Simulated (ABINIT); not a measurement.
# SnS2 (Berndtite-2T): bands and cutoff in G0W0 with ABINIT, part 2 of 2

Wanted: a converged G0W0 gap of SnS2 (Berndtite-2T), or an estimate of the limit.

ABINIT 10.8.3; PBE and many-body steps on it, plane waves. Known limits of the many-body steps: not at the basis limit; no spin-orbit coupling; coarse k mesh.

So far. Step 3 (Screening, 3×3×2 mesh, 174 bands, screening to 127.6 eV): Local fields lower ε∞ by 14 %. On a Γ-centred mesh this coarse the value itself is usually too large, while a short band sum pulls it down. Step 4 (174 bands, 127.6 eV): The gap on the mesh goes from 1.90 eV to 2.80 eV, a correction of +0.90 eV.

The database entry behind the starting cell differs from later determinations by our own check (c about 0.5 % short), so it need not match the best structure at ambient conditions.

**6. 256 bands, 169 eV**

This step: G0W0 on PBE, plane waves, norm-conserving pseudopotentials.

File run.abi:

```
acell 3*1.0 Angstrom
rprim 
  3.639000000016 -0.000000000004 0.000000000000
  -1.819500000005 3.151466444388 0.000000000000
  0.000000000000 0.000000000000 5.868000000000
ntypat 2
znucl 50 16
natom 3
typat 1 2 2
xred 
  0.000000000000 0.000000000000 0.000000000000
  0.333333333333 0.666666666667 0.250000000000
  0.666666666667 0.333333333333 0.750000000000
pp_dirpath "pseudos"
pseudos "Sn.upf, S.upf"
ecut 38
ngkpt 3 3 2
nshiftk 1
shiftk 0 0 0
kptopt 1
chksymbreak 0
istwfk *1
occopt 1
irdwfk 1
optdriver 4
nband 256
gwcalctyp 0
ecutsigx 38
symsigma 1
nkptgw 3
kptgw 
  0.0000000000 0.0000000000 0.0000000000
  0.3333333333 0.0000000000 0.5000000000
  0.0000000000 0.0000000000 0.5000000000
bdgw 
  15 19
  16 19
  16 19
ecuteps 6.21
irdscr 1
ppmodel 1
indata_prefix "in"
outdata_prefix "out"
tmpdata_prefix "tmp"
```

The run is started by

```
> OMP_NUM_THREADS=1 mpirun -n 8 abinit run.abi > log
```

The log of the run:

```text
.Version 10.8.3 of ABINIT. v10.8.2 released Aug 2026.

 Symmetries : space group P-3 m 1 (#164); Bravais hP (primitive hexag.)
[... echo of the input left out ...]
== DATASET  1 ==================================================================
-   mpi_nproc: 8, omp_nthreads: 1 (-1 if OMP is not activated)

--- !DatasetInfo
iteration_state: {dtset: 1, }
dimensions: {natom: 3, nkpt: 6, mband: 256, nsppol: 1, nspinor: 1, nspden: 1, mpw: 5155, }
cutoff_energies: {ecut:  38.0, pawecutdg:  -1.0, }
electrons: {nelect:   3.40000000E+01, charge:   0.00000000E+00, occopt:   1.00000000E+00, tsmear:   1.00000000E-02, }

 SIGMA: Calculation of the GW corrections

 Based on a program developped by R.W. Godby, V. Olevano, G. Onida, and L. Reining.
 Incorporated in ABINIT by V. Olevano, G.-M. Rignanese, and M. Torrent.
.Using double precision arithmetic ; gwpc =  8

[... cell and pseudopotentials left out ...]
--------------------------------------------------------------------------------

 ==== K-mesh for the wavefunctions ====
 Number of points in the irreducible wedge :     6
[... list of points left out ...]
 Together with 12 symmetry operations and time-reversal symmetry
 yields    18 points in the full Brillouin Zone.

 ==== Q-mesh for screening function ====
 Number of points in the irreducible wedge :     6
[... list of points left out ...]
 Together with 12 symmetry operations and time-reversal symmetry
 yields    18 points in the full Brillouin Zone.

 vcoul_init : cutoff-mode = AUXILIARY_FUNCTION
 q-points for optical limit:   1
     1)      0.000010    0.000020    0.000030
 setmesh: FFT mesh size selected  =    36x   36x   64
          total number of points  =        82944

 Number of electrons calculated from density =   34.0000; Expected =   34.0000
[...]
number of plane-waves for wavefunctions          5155
 number of bands                                   256
 number of q-points in IBZ                           6
 number of frequencies                               2
 number of real frequencies                          1
 number of imag frequencies                          1

 matrix elements of self-energy operator (all in [eV])

 Perturbative Calculation

--- !SelfEnergy_ee
iteration_state: {dtset: 1, }
kpoint     : [   0.000,    0.000,    0.000, ]
spin       : 1
KS_gap     :    1.967
QP_gap     :    2.908
Delta_QP_KS:    0.941
data: !SigmaeeData |
     Band     E0 <VxcDFT>   SigX SigC(E0)      Z dSigC/dE  Sig(E)    E-E0       E
       15   4.476 -13.684 -16.341   1.891   0.770  -0.299 -14.274  -0.590   3.886
       16   4.476 -13.684 -16.341   1.891   0.770  -0.299 -14.274  -0.590   3.886
       17   4.862 -13.523 -16.120   1.783   0.772  -0.295 -14.151  -0.628   4.234
[...]
--- !SelfEnergy_ee
iteration_state: {dtset: 1, }
kpoint     : [   0.333,    0.000,    0.500, ]
spin       : 1
KS_gap     :    2.444
QP_gap     :    3.344
Delta_QP_KS:    0.900
data: !SigmaeeData |
     Band     E0 <VxcDFT>   SigX SigC(E0)      Z dSigC/dE  Sig(E)    E-E0       E
[...]
--- !SelfEnergy_ee
iteration_state: {dtset: 1, }
kpoint     : [   0.000,    0.000,    0.500, ]
spin       : 1
KS_gap     :    3.371
QP_gap     :    4.347
Delta_QP_KS:    0.976
data: !SigmaeeData |
     Band     E0 <VxcDFT>   SigX SigC(E0)      Z dSigC/dE  Sig(E)    E-E0       E
[...]
18   7.986 -13.896  -9.397  -4.002   0.788  -0.268 -13.505   0.392   8.378
       19   8.596 -11.147  -6.403  -4.412   0.807  -0.240 -10.880   0.267   8.864

== END DATASET(S) ==============================================================
================================================================================

 -outvars: echo values of variables after computation  --------
           etotal      0.0000000000E+00
            nband         256
             nkpt           6
          spgroup         164
 [... the other variables as echoed above ...]

 Calculation completed.
```

Wall time 15 s (8 MPI ranks of Arm Neoverse V2, shared host); peak memory 1.6 GiB.

Numbers from this step:

* G0W0 gap on the points computed: 2.818 eV
* starting gap on the mesh: 1.903 eV
* k of the valence top: 0, 0, 0
* k of the conduction bottom: 0.3333, 0, 0.5
* Z at the valence top: 0.772
* Z at the conduction bottom: 0.795
* least direct G0W0 gap on the computed points: 2.907 eV

Against G0W0 in ABINIT (3×3×2 mesh, 174 bands, screening to 127.6 eV, Godby-Needs plasmon pole), the gap moves by +0.018 eV.

**7. Screening, 3×3×2 mesh, 386 bands, screening to 225.3 eV**

This step: RPA screening on PBE, plane waves, norm-conserving pseudopotentials.

Changes to run.abi since step 6:

```diff
@@ -24,19 +24,8 @@
 irdwfk 1
-optdriver 4
-nband 256
-gwcalctyp 0
-ecutsigx 38
-symsigma 1
-nkptgw 3
-kptgw 
-  0.0000000000 0.0000000000 0.0000000000
-  0.3333333333 0.0000000000 0.5000000000
-  0.0000000000 0.0000000000 0.5000000000
-bdgw 
-  15 19
-  16 19
-  16 19
-ecuteps 6.21
-irdscr 1
-ppmodel 1
+optdriver 3
+nband 386
+ecuteps 8.28
+inclvkb 2
+awtr 1
+symchi 1
 indata_prefix "in"
```

The log of the run:

```text
.Version 10.8.3 of ABINIT. v10.8.2 released Aug 2026.

 Symmetries : space group P-3 m 1 (#164); Bravais hP (primitive hexag.)
[... echo of the input left out ...]
== DATASET  1 ==================================================================
-   mpi_nproc: 8, omp_nthreads: 1 (-1 if OMP is not activated)

--- !DatasetInfo
iteration_state: {dtset: 1, }
dimensions: {natom: 3, nkpt: 6, mband: 386, nsppol: 1, nspinor: 1, nspden: 1, mpw: 5155, }
cutoff_energies: {ecut:  38.0, pawecutdg:  -1.0, }
[...]
--------------------------------------------------------------------------------
[... chi0 elements left out ...]
 For q-point:  0.000010 0.000020 0.000030
  dielectric constant =  11.0395
  dielectric constant without local fields =  12.8472

  Average fulfillment of the sum rule on Im[epsilon] for q-point    1 :     88.40  [%]
[... wings left out ...]
  q-point number  2        q = ( 0.333333, 0.000000, 0.000000) [r.l.u.]
--------------------------------------------------------------------------------
[... chi0 elements left out ...]
  Average fulfillment of the sum rule on Im[epsilon] for q-point    2 :     90.49  [%]

 [... 4 further q-points ...]
```

The job ended after 56 s (8 MPI ranks; peak memory 2.3 GiB).

This step gave:

| Quantity | Value |
| --- | --- |
| ε∞ with local fields, on this mesh, along the program's q direction | 11.04 |
| the same without local fields | 12.85 |
| plasma frequency | 26.39 eV |
| plane waves in the screening matrix | 537 |

**8. 386 bands, 225.3 eV**

This step: G0W0 on PBE, plane waves, norm-conserving pseudopotentials.

Changes to run.abi since step 7:

```diff
@@ -24,8 +24,19 @@
 irdwfk 1
-optdriver 3
+optdriver 4
 nband 386
+gwcalctyp 0
+ecutsigx 38
+symsigma 1
+nkptgw 3
+kptgw 
+  0.0000000000 0.0000000000 0.0000000000
+  0.3333333333 0.0000000000 0.5000000000
+  0.0000000000 0.0000000000 0.5000000000
+bdgw 
+  15 19
+  16 19
+  16 19
 ecuteps 8.28
-inclvkb 2
-awtr 1
-symchi 1
+irdscr 1
+ppmodel 1
 indata_prefix "in"
```

The log of the run:

```text
.Version 10.8.3 of ABINIT. v10.8.2 released Aug 2026.

 Symmetries : space group P-3 m 1 (#164); Bravais hP (primitive hexag.)
[... echo of the input left out ...]
== DATASET  1 ==================================================================
-   mpi_nproc: 8, omp_nthreads: 1 (-1 if OMP is not activated)

--- !DatasetInfo
iteration_state: {dtset: 1, }
dimensions: {natom: 3, nkpt: 6, mband: 386, nsppol: 1, nspinor: 1, nspden: 1, mpw: 5155, }
cutoff_energies: {ecut:  38.0, pawecutdg:  -1.0, }
[...]
Band     E0 <VxcDFT>   SigX SigC(E0)      Z dSigC/dE  Sig(E)    E-E0       E
[...]
18   7.986 -13.896  -9.397  -4.132   0.788  -0.269 -13.607   0.289   8.275
       19   8.596 -11.147  -6.403  -4.490   0.807  -0.240 -10.942   0.205   8.801

== END DATASET(S) ==============================================================
================================================================================

 -outvars: echo values of variables after computation  --------
           etotal      0.0000000000E+00
            nband         386
             nkpt           6
          spgroup         164
 [... the other variables as echoed above ...]

 Calculation completed.
```

The job ended after 56 s (8 MPI ranks; peak memory 2.7 GiB; 7.5 min of CPU time).

Numbers from this step:

* G0W0 gap on the points computed: 2.834 eV
* starting gap on the mesh: 1.903 eV
* k of the valence top: 0, 0, 0
* k of the conduction bottom: 0.3333, 0, 0.5
* least direct G0W0 gap on the computed points: 2.912 eV

Against G0W0 in ABINIT (3×3×2 mesh, 256 bands, screening to 169 eV, Godby-Needs plasmon pole), the gap moves by +0.016 eV.

**9. Screening, 3×3×2 mesh, 563 bands, screening to 292.8 eV**

This step: RPA screening on PBE, plane waves, norm-conserving pseudopotentials.

Changes to run.abi since step 8:

```diff
@@ -24,19 +24,8 @@
 irdwfk 1
-optdriver 4
-nband 386
-gwcalctyp 0
-ecutsigx 38
-symsigma 1
-nkptgw 3
-kptgw 
-  0.0000000000 0.0000000000 0.0000000000
-  0.3333333333 0.0000000000 0.5000000000
-  0.0000000000 0.0000000000 0.5000000000
-bdgw 
-  15 19
-  16 19
-  16 19
-ecuteps 8.28
-irdscr 1
-ppmodel 1
+optdriver 3
+nband 563
+ecuteps 10.76
+inclvkb 2
+awtr 1
+symchi 1
 indata_prefix "in"
```

The log of the run:

```text
.Version 10.8.3 of ABINIT. v10.8.2 released Aug 2026.

 Symmetries : space group P-3 m 1 (#164); Bravais hP (primitive hexag.)
[... echo of the input left out ...]
== DATASET  1 ==================================================================
-   mpi_nproc: 8, omp_nthreads: 1 (-1 if OMP is not activated)

--- !DatasetInfo
iteration_state: {dtset: 1, }
dimensions: {natom: 3, nkpt: 6, mband: 563, nsppol: 1, nspinor: 1, nspden: 1, mpw: 5155, }
cutoff_energies: {ecut:  38.0, pawecutdg:  -1.0, }
[...]
--------------------------------------------------------------------------------
[... chi0 elements left out ...]
 For q-point:  0.000010 0.000020 0.000030
  dielectric constant =  11.0361
  dielectric constant without local fields =  12.8476

  Average fulfillment of the sum rule on Im[epsilon] for q-point    1 :     93.30  [%]
[... wings left out ...]
  q-point number  2        q = ( 0.333333, 0.000000, 0.000000) [r.l.u.]
--------------------------------------------------------------------------------
[... chi0 elements left out ...]
  Average fulfillment of the sum rule on Im[epsilon] for q-point    2 :     94.73  [%]

 [... 4 further q-points ...]
```

Wall time 2.1 min (8 MPI ranks); peak memory 3.1 GiB.

Numbers from this step:

* ε∞ with local fields, on this mesh, along the program's q direction: 11.04
* the same without local fields: 12.85
* plasma frequency: 26.39 eV
* plane waves in the screening matrix: 761

**10. 563 bands, 292.8 eV**

This step: G0W0 on PBE, plane waves, norm-conserving pseudopotentials.

Changes to run.abi since step 9:

```diff
@@ -24,8 +24,19 @@
 irdwfk 1
-optdriver 3
+optdriver 4
 nband 563
+gwcalctyp 0
+ecutsigx 38
+symsigma 1
+nkptgw 3
+kptgw 
+  0.0000000000 0.0000000000 0.0000000000
+  0.3333333333 0.0000000000 0.5000000000
+  0.0000000000 0.0000000000 0.5000000000
+bdgw 
+  15 19
+  16 19
+  16 19
 ecuteps 10.76
-inclvkb 2
-awtr 1
-symchi 1
+irdscr 1
+ppmodel 1
 indata_prefix "in"
```

The log of the run:

```text
.Version 10.8.3 of ABINIT. v10.8.2 released Aug 2026.

 Symmetries : space group P-3 m 1 (#164); Bravais hP (primitive hexag.)
[... echo of the input left out ...]
== DATASET  1 ==================================================================
-   mpi_nproc: 8, omp_nthreads: 1 (-1 if OMP is not activated)

--- !DatasetInfo
iteration_state: {dtset: 1, }
dimensions: {natom: 3, nkpt: 6, mband: 563, nsppol: 1, nspinor: 1, nspden: 1, mpw: 5155, }
cutoff_energies: {ecut:  38.0, pawecutdg:  -1.0, }
[...]
Band     E0 <VxcDFT>   SigX SigC(E0)      Z dSigC/dE  Sig(E)    E-E0       E
[...]
18   7.986 -13.896  -9.397  -4.204   0.788  -0.270 -13.664   0.232   8.218
       19   8.596 -11.147  -6.403  -4.533   0.806  -0.240 -10.977   0.170   8.766

== END DATASET(S) ==============================================================
================================================================================

 -outvars: echo values of variables after computation  --------
           etotal      0.0000000000E+00
            nband         563
             nkpt           6
          spgroup         164
 [... the other variables as echoed above ...]

 Calculation completed.
```

Wall time 2.6 min (8 MPI ranks); peak memory 4.2 GiB; 21 min of CPU time.

Numbers from this step:

```yaml
g0w0_gap_on_the_points_computed: 2.84 eV
starting_gap_on_the_mesh: 1.903 eV
k_of_the_valence_top: 0, 0, 0
k_of_the_conduction_bottom: 0.3333, 0, 0.5
least_direct_g0w0_gap_on_the_computed_points: 2.91 eV
```

Against G0W0 in ABINIT (3×3×2 mesh, 386 bands, screening to 225.3 eV, Godby-Needs plasmon pole), the gap moves by +0.006 eV.

**11. Screening, 3×3×2 mesh, 811 bands, screening to 375.5 eV**

This step: RPA screening on PBE, plane waves, norm-conserving pseudopotentials.

Changes to run.abi since step 10:

```diff
@@ -24,19 +24,8 @@
 irdwfk 1
-optdriver 4
-nband 563
-gwcalctyp 0
-ecutsigx 38
-symsigma 1
-nkptgw 3
-kptgw 
-  0.0000000000 0.0000000000 0.0000000000
-  0.3333333333 0.0000000000 0.5000000000
-  0.0000000000 0.0000000000 0.5000000000
-bdgw 
-  15 19
-  16 19
-  16 19
-ecuteps 10.76
-irdscr 1
-ppmodel 1
+optdriver 3
+nband 811
+ecuteps 13.8
+inclvkb 2
+awtr 1
+symchi 1
 indata_prefix "in"
```

The log of the run:

```text
.Version 10.8.3 of ABINIT. v10.8.2 released Aug 2026.

 Symmetries : space group P-3 m 1 (#164); Bravais hP (primitive hexag.)
[... echo of the input left out ...]
== DATASET  1 ==================================================================
-   mpi_nproc: 8, omp_nthreads: 1 (-1 if OMP is not activated)

--- !DatasetInfo
iteration_state: {dtset: 1, }
dimensions: {natom: 3, nkpt: 6, mband: 811, nsppol: 1, nspinor: 1, nspden: 1, mpw: 5155, }
cutoff_energies: {ecut:  38.0, pawecutdg:  -1.0, }
[...]
--------------------------------------------------------------------------------
[... chi0 elements left out ...]
 For q-point:  0.000010 0.000020 0.000030
  dielectric constant =  11.0327
  dielectric constant without local fields =  12.8477

  Average fulfillment of the sum rule on Im[epsilon] for q-point    1 :     96.64  [%]
[... wings left out ...]
  q-point number  2        q = ( 0.333333, 0.000000, 0.000000) [r.l.u.]
--------------------------------------------------------------------------------
[... chi0 elements left out ...]
  Average fulfillment of the sum rule on Im[epsilon] for q-point    2 :     97.60  [%]

 [... 4 further q-points ...]
```

It took 5.3 min on 8 MPI ranks; peak memory 4.8 GiB.

This step gave:

- ε∞ with local fields, on this mesh, along the program's q direction: 11.03
- the same without local fields: 12.85
- plasma frequency: 26.39 eV
- plane waves in the screening matrix: 1099

**12. 811 bands, 375.5 eV**

This step: G0W0 on PBE, plane waves, norm-conserving pseudopotentials.

Changes to run.abi since step 11:

```diff
@@ -24,8 +24,19 @@
 irdwfk 1
-optdriver 3
+optdriver 4
 nband 811
+gwcalctyp 0
+ecutsigx 38
+symsigma 1
+nkptgw 3
+kptgw 
+  0.0000000000 0.0000000000 0.0000000000
+  0.3333333333 0.0000000000 0.5000000000
+  0.0000000000 0.0000000000 0.5000000000
+bdgw 
+  15 19
+  16 19
+  16 19
 ecuteps 13.8
-inclvkb 2
-awtr 1
-symchi 1
+irdscr 1
+ppmodel 1
 indata_prefix "in"
```

The log of the run:

```text
.Version 10.8.3 of ABINIT. v10.8.2 released Aug 2026.

 Symmetries : space group P-3 m 1 (#164); Bravais hP (primitive hexag.)
[... echo of the input left out ...]
== DATASET  1 ==================================================================
-   mpi_nproc: 8, omp_nthreads: 1 (-1 if OMP is not activated)

--- !DatasetInfo
iteration_state: {dtset: 1, }
dimensions: {natom: 3, nkpt: 6, mband: 811, nsppol: 1, nspinor: 1, nspden: 1, mpw: 5155, }
cutoff_energies: {ecut:  38.0, pawecutdg:  -1.0, }
[...]
Band     E0 <VxcDFT>   SigX SigC(E0)      Z dSigC/dE  Sig(E)    E-E0       E
[...]
18   7.986 -13.896  -9.397  -4.248   0.787  -0.270 -13.699   0.197   8.183
       19   8.596 -11.147  -6.403  -4.560   0.806  -0.240 -10.999   0.148   8.745

== END DATASET(S) ==============================================================
================================================================================

 -outvars: echo values of variables after computation  --------
           etotal      0.0000000000E+00
            nband         811
             nkpt           6
          spgroup         164
 [... the other variables as echoed above ...]

 Calculation completed.
```

Elapsed: 7.7 min, on 8 MPI ranks; peak memory 7.5 GiB.

Numbers from this step:

* G0W0 gap on the points computed: 2.846 eV
* starting gap on the mesh: 1.903 eV
* k of the valence top: 0, 0, 0
* k of the conduction bottom: 0.3333, 0, 0.5
* least direct G0W0 gap on the computed points: 2.913 eV

Against G0W0 in ABINIT (3×3×2 mesh, 563 bands, screening to 292.8 eV, Godby-Needs plasmon pole), the gap moves by +0.006 eV.

**13. The runs together**

Times are wall times on 8 MPI ranks of Arm Neoverse V2, shared host, good to a factor of about two. A run's time includes the screening step that it read.

```tsv
run	mesh	bands	screening cutoff (eV)	DFT gap (eV)	gap on the mesh (eV)	direct (eV)	ε∞ used	time
174 bands, 127.6 eV	3×3×2	174	127.6	1.903	2.800	2.898	11.04	23 s
256 bands, 169 eV	3×3×2	256	169	1.903	2.818	2.907	11.04	40 s
386 bands, 225.3 eV	3×3×2	386	225.3	1.903	2.834	2.912	11.04	1.9 min
563 bands, 292.8 eV	3×3×2	563	292.8	1.903	2.840	2.910	11.04	4.7 min
811 bands, 375.5 eV	3×3×2	811	375.5	1.903	2.846	2.913	11.03	13 min
```

**14. Outcome**

```json
{
 "174 bands, 127.6 eV": "2.800 eV",
 "256 bands, 169 eV": "2.818 eV",
 "386 bands, 225.3 eV": "2.834 eV",
 "563 bands, 292.8 eV": "2.840 eV",
 "811 bands, 375.5 eV": "2.846 eV",
 "known limits": "not at the basis limit; no spin-orbit coupling; coarse k mesh"
}
```

In words: From the first rung to the last the gap moves by +0.05 eV for 34 times the time. In the G0W0 runs levels were corrected at 3 k points alone, so a gap called «on the mesh» is the least over those, and an edge elsewhere would be missed. A denser mesh or path gives a starting gap of 1.42 eV: the GW mesh misses a band edge, so its gaps are not the fundamental one. The 3×3×2 mesh is coarse for this cell, which bears on the long-range parts of exchange and screening. The many-body steps are scalar-relativistic: spin-orbit coupling is not in them.

[Paths, hosts, dates, memory and timing lines, banners, echoed tables and standing remarks are left out of the program output.]

[Logs are printed without paths, hosts, clocks, repeated set-up lines and the standing remarks that a program may print on its own settings, such as how far it seeks lower states.]

[Runs of the session that timed out or met a known fault of the program may be left out.]

[Hosts, paths, dates, database ids (printed as entryN), source tags and the programs' standing remarks are cut or masked in the printed files.]

[G0W0 gaps are taken among the corrected bands and points alone; a level outside them can change the order at an edge.]

[Where the unnamed code stands beside ABINIT at settings called matched, ABINIT's density can come from a denser mesh and the files from another edition; pairs whose starting gaps differed by over 0.03 eV were left out, so agreement reads better than it is.]
